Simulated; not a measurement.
# Al2O3 (R-3c): V_Al, q = −1, part 2 of 2

Wanted: the geometry of V_Al at charge −1 in Al2O3 (R-3c), and the states that it brings. We take a cell of 80 host atoms with 1 Al taken out.

Plane-wave PAW DFT, PBEsol; relaxation and single points of a defect supercell at fixed charge in a uniform background.

So far: The structure; Relaxation, PBEsol.

## Step 3: Levels and charges at this geometry

Level of this step: plane-wave PAW DFT, PBEsol; single point of a charged defect supercell on the structure relaxed with PBEsol; PAW set soft_1.

Defect states can disperse in a cell of this size, so the energy is taken again at a 2×2×2 shifted mesh, on the relaxed structure. This run also reports how far each state near the gap is spread.

The sampling is now a 2×2×2 shifted mesh.

File qm1.point/input.yaml:

```yaml
crystal:
  checkpoint: "../qm1.relax.run"
  host: checkpoint
total_charge: -1
basis:
  ecutwfc: 420
  xc_grid: 2
hamiltonian:
  xc: pbesol
  pseudopotentials: { kind: paw, paw: { folder: soft_1 }, xc_functional: pbe }
kpoints:
  mp_grid: { grid: [2, 2, 2], shift: [0.5, 0.5, 0.5] }
scf:
  occupations: { method: fermi_dirac, width: 0.01 }
  max_iter: 100
output:
  forces: true
  eigenvalues: true
  charged_corrections:
    epsilon: [3.29, 3.29, 3.26]
    static_epsilon: [9.66, 9.66, 11.75]
    defect_position: [0.426023, 0.426023, 0.426023]
  eigenstates: { localisation: true }
  populations: true
  band_densities: [{ bands: [v1, v1] }, { bands: [c1, c1] }]
  write_density: true
  write_potential: true
  volumetric_format: npy
checkpoint:
  read: "../qm1.relax.run"
  write: "../qm1.point.run"
  compress: false
  write_wavefunctions: false
  write_every: 100000
```

Command:

```sh
$ dft run input.yaml --threads 4 --pin off --max-ram 7536MiB --backend cpu --events-out ev --progress --plain --runs-dir out
```

Numbers of over 12 decimals in the logs are rounded to 6 here.

What it wrote:

```text
[...]
crystal.checkpoint: the structure is that of <dir>, a `relax` run, at its step 7: its result, under pbesol at a charge of -1 e; 79 atoms read, 0 with a starting moment; crystal.structure_sha256 for this input is
[...]
Crystal: 79 atoms, lattice volume = 684.717 Å³
Basis set: ecut = 420 eV, 13355 PW (Γ), exchange–correlation on 144×144×144 points (8 copies of the dense FFT grid, shifted against one another)
Bands: 270, of which v1, the nominal top of the filled ones, is band 191 counted from 1 (190 counted from 0)
Symmetry: 1 space group operations
[...]
k-points: 4 of 8 (time reversal used)
[...]
SCF iter   9: F=-43286.515048 eV  HF=-43286.515048 eV  |F-HF|=1.41e-8  |Δ(HF+E_count)|=   5.98e-9  Δρ=1.10e-6  dr2=1.52e-8  ethr=2.62e-11  ⟨swp⟩=17.2  Hψ=6684  notcnv=0
SCF 1 converged in 9 iterations: F = -43286.515048 eV  dr2 = 1.52e-8
[...]
SCF converged after 9 iterations
Free energy (F): -43286.515048 eV
[...]
Internal energy: -43286.507216 eV  (E = F + TS)
E sigma→0 (E₀):  -43286.511132 eV
Entropy (-TS):   -0.007832 eV (-0.099 meV/atom)
Fermi energy:    7.491974 eV
[...]
--- Forces (eV/Å), atoms counted from 1 ---
  atom   1  Al     0.00137904    -0.00014590    -0.01230954
  atom   2  Al    -0.00207508     0.00043460     0.03251378
  [... 14 atoms left out ...]
  atom  17  O      0.02826771    -0.00317232     0.03043788
  [... 1 atom left out ...]
  atom  19  O     -0.00496908     0.02371442     0.00030151
  [... 4 atoms left out ...]
  atom  24  O     -0.01947917    -0.02660304     0.03378651
  atom  25  O      0.02032908    -0.00794371    -0.00004957
  [... 6 atoms left out ...]
  atom  32  Al     0.05911268     0.02775283     0.03289266
  [... 13 atoms left out ...]
  atom  46  O     -0.01310859     0.02892482     0.03097435
  [... 1 atom left out ...]
  atom  48  O     -0.01570923    -0.01601185    -0.00125904
  [... 3 atoms left out ...]
  atom  52  Al    -0.05038126     0.03961919     0.04194915
  [... 9 atoms left out ...]
  atom  62  Al    -0.00676601    -0.06643633     0.03536178
  [... 17 atoms left out ...]
  max |Σ_I F_I| component: 3.02e-5 eV/Å
[...]
F Makov-Payne    = n/a  (the rows are of the electrons' constant alone; dft place-levels tells what screens the charge)
[...]
--- Band table (eV) ---
[...]
[... further k-points left out ...]
--- Löwdin populations: 79 sites ---
  site symbol       q [e]
     0     Al      1.7522
     1     Al      1.7549
  [... 14 atoms left out ...]
    16      O      6.7401
  [... 1 atom left out ...]
    18      O      6.6894
  [... 4 atoms left out ...]
    23      O      6.7400
    24      O      6.6894
  [... 6 atoms left out ...]
    31     Al      1.7384
  [... 13 atoms left out ...]
    45      O      6.7399
  [... 1 atom left out ...]
    47      O      6.6893
  [... 3 atoms left out ...]
    51     Al      1.7384
  [... 9 atoms left out ...]
    61     Al      1.7384
  [... 17 atoms left out ...]
  spilling = 0.007948 (of n_electrons = 382.000000)
--- Band densities, each state counted as filled ---
  window                                       electrons  max residual (eV)  cut levels
  bands: [v1, v1]                               2.000000             2.8e-9           0
  bands: [c1, c1]                               2.000000             4.3e-7           0
```

It took 59 s on 4 threads of Intel Xeon Platinum 8259CL at 2.50GHz (Skylake/Cascade Lake), shared host; peak memory 3.5 GiB; 3.5 min of CPU time.

Under PBEsol at a 2×2×2 shifted mesh the largest force component on this structure is 0.07 eV/Å.

From eigenstates.tsv, first k-point; energies on the run's zero. The participation number counts the atoms that a state is spread over, of 79; bands count from 0.

```
spin  band  energy (eV)  occupation  participation  largest share on  share
both   185        7.021        2.00           20.3               O48   0.11
both   186        7.066        2.00           35.1                O9   0.07
both   187        7.352        2.00           11.7               O17   0.16
both   188        7.360        2.00           17.7               O17   0.11
both   189        7.389        2.00            8.8               O46   0.19
both   190        7.477        1.64            8.5               O19   0.19
both   191        7.542        0.01           13.5               O48   0.13
both   192       13.641        0.00           77.6               O36   0.02
both   193       15.111        0.00           77.2               O14   0.02
both   194       16.110        0.00           65.1              Al21   0.02
both   195       16.332        0.00           55.4               O28   0.03
```

Valence electrons by atom (Löwdin), nearest atoms first, with the excess over far atoms of the same element, which can also hold differences between inequivalent host sites (the log counts sites from 0):

```
atom  distance from the centre (Å)  electrons  excess
 O48                          2.02      6.689  -0.084
 O25                          2.02      6.689  -0.084
 O19                          2.02      6.689  -0.084
 O46                          2.12      6.740  -0.033
 O17                          2.12      6.740  -0.033
 O24                          2.12      6.740  -0.033
 Al1                          2.50      1.752  -0.002
Al52                          2.68      1.738  -0.016
```

Valence density in the ac plane at fractional y = 0.426, through the centre, with atoms of O and Al within 0.45 Å of it. It is the smooth field of the valence electrons, not physical close to the nuclei.

Values in e/Å³, 13 rows by 16 columns, each cell a mean:
```
0.2 0.1 0.1 0.4 0.4 0.2 0.1 0.1 0.2 0.1 0.2 0.4 0.5 0.2 0.1 0.1
0.2 0.2 0.1 0.3 0.6 0.4 0.2 0.1 0.2 0.2 0.1 0.3 0.6 0.4 0.2 0.1
0.4 0.1 0.1 0.2 0.3 0.2 0.3 0.7 0.4 0.1 0.1 0.2 0.2 0.2 0.3 0.7
2.8 0.6 0.2 0.9 1.5 0.4 0.3 1.8 2.8 0.6 0.2 0.6 1.1 0.4 0.3 1.8
1.5 0.9 0.2 0.7 2.9 1.6 0.2 0.4 1.5 0.9 0.2 0.6 3.1 2.2 0.3 0.4
0.1 0.2 0.1 0.1 0.3 0.5 0.2 0.0 0.1 0.2 0.1 0.1 0.6 1.2 0.5 0.1
0.1 0.1 0.1 0.2 0.1 0.1 0.0 0.0 0.0 0.1 0.1 0.3 0.2 0.2 0.2 0.1
0.2 0.2 0.2 0.5 0.5 0.1 0.0 0.0 0.0 0.1 0.1 0.5 0.7 0.3 0.1 0.1
0.2 0.1 0.1 0.2 0.4 0.3 0.1 0.1 0.0 0.1 0.1 0.2 0.4 0.3 0.3 0.3
1.2 0.2 0.1 0.3 0.4 0.2 0.3 0.9 0.7 0.1 0.1 0.3 0.4 0.2 0.4 1.4
2.9 1.0 0.2 0.8 2.5 1.1 0.3 1.2 2.9 0.9 0.2 0.8 2.6 1.1 0.2 1.1
0.4 0.5 0.2 0.3 1.9 2.2 0.4 0.2 0.6 0.6 0.2 0.3 1.9 2.3 0.5 0.1
0.1 0.1 0.1 0.2 0.2 0.5 0.3 0.1 0.1 0.1 0.1 0.2 0.2 0.5 0.3 0.1
```
Columns run along a (10.3 Å), rows up along c (10.3 Å). Atoms in or near the plane, at fractional coordinates: O at (0.03, 0.22), O at (0.28, 0.13), Al at (0.42, 0.93), O at (0.03, 0.72), O at (0.26, 0.64), Al at (0.93, 0.43), O at (0.53, 0.21), O at (0.78, 0.13), Al at (0.92, 0.92), O at (0.53, 0.72), O at (0.78, 0.62).

Electrostatic potential energy in the ac plane at fractional y = 0.426, through the centre, with atoms of O and Al within 0.45 Å of it. With pseudopotentials it is smooth inside the atoms' cores, unlike the true potential.

Ten even steps from '0' (-23 eV) to '9' (16 eV), each cell a mean:
```
78999988754775689999888746765
57999888874798468999888755996
46898877776467557888777775587
46888865677654457888765677544
67888865457877678888754467876
47899876446774368899875457863
02789863466783005889875667860
00588850037887202788840168885
75677884017999855778861017899
98887888658999998888886216899
99988889999999999988888766789
99999889999999999998888744457
78999989999999999999888745864
57999888899999999999887755996
46898877789999999998877775577
46888865568999999998765677644
67889875446899999998754467876
57889986545787789999875457863
02789986666784027889875667860
00588871047887102788840168885
75678883005899744678861017899
98887887414899998878886216899
99988888866788999988888766789
99999888754456899999888744468
```
Columns run along a (10.3 Å; values clipped at the 3rd and 97th percentile), rows up along c (10.3 Å). Atoms in or near the plane, at fractional coordinates: O at (0.03, 0.22), O at (0.28, 0.13), Al at (0.42, 0.93), O at (0.03, 0.72), O at (0.26, 0.64), Al at (0.93, 0.43), O at (0.53, 0.21), O at (0.78, 0.13), Al at (0.92, 0.92), O at (0.53, 0.72), O at (0.78, 0.62).

From the caveats of place-levels on the PBEsol run of this state at a 2×2×2 shifted mesh, each cut to its opening words:

- charge −1: it parts from the run at its places by a charge that spreads by about 2.2 Å along one vector (1.4 Å or more is wide), by its potential at epsilon [3.29, 3.29, [...]

## Step 4: What came out

```yaml
charge: −1
total_moment: none, the run has no spin polarisation
energy_over_the_lowest_state_of_this_charge_uncorrected: 0.19 eV
energy_gained_in_the_first_finished_relaxation_of_this_state_as_set_up: 3.41 eV, from the randomly displaced start
largest_displacement_from_the_ideal_sites: 0.16 Å
atoms_nearest_to_the_centre: O 2.02, O 2.02, O 2.02, O 2.12, O 2.12, O 2.12 Å
correction_by_place_levels_image_charge_and_alignment_pbesol: 0.56 eV
states_at_the_filling_edge: filled in part
```

**Reading.** At charge −1 the cell relaxes by 3.41 eV from its start (a figure that depends in part on that start) in its first finished relaxation; after the last one (PBEsol) atoms stand up to 0.16 Å from the ideal sites. place-levels (PBEsol) holds charge −1 at 2 μB (lowest) and 0 μB (0.20 eV over the lowest), and puts (0/−1) at 0.57 eV and (−1/−2) at 1.16 eV above the valence top, with a gap of 6.04 eV. Another run of this charge, with another spin or start, lies 0.19 eV lower under PBEsol at a 2×2×2 shifted mesh, a margin that sampling or further relaxation can turn. The energy fell by 3.412 eV from the randomly displaced start; against the sites as typed, O19 ends farthest off, by 0.16 Å, once the mean shift is taken out. Under PBEsol at a 2×2×2 shifted mesh, some levels at the filling edge are filled in part, under a smearing of 0.01 eV. Limits: PBEsol makes the gap too small and tends to spread out bound carriers.

[Logs are printed without paths, hosts, clocks, repeated set-up lines and the standing remarks that a program may print on its own settings, such as how far it seeks lower states.]

[Hosts, paths, dates, database ids (printed as entryN), source tags and the programs' standing remarks are cut or masked in the printed files.]

[A defect's name tells the site on which it was built; relaxed atoms can leave that site.]

[For some hosts the program warned that the k-mesh of the response run may be too coarse for force constants and the static dielectric constant; such warnings are not shown here.]
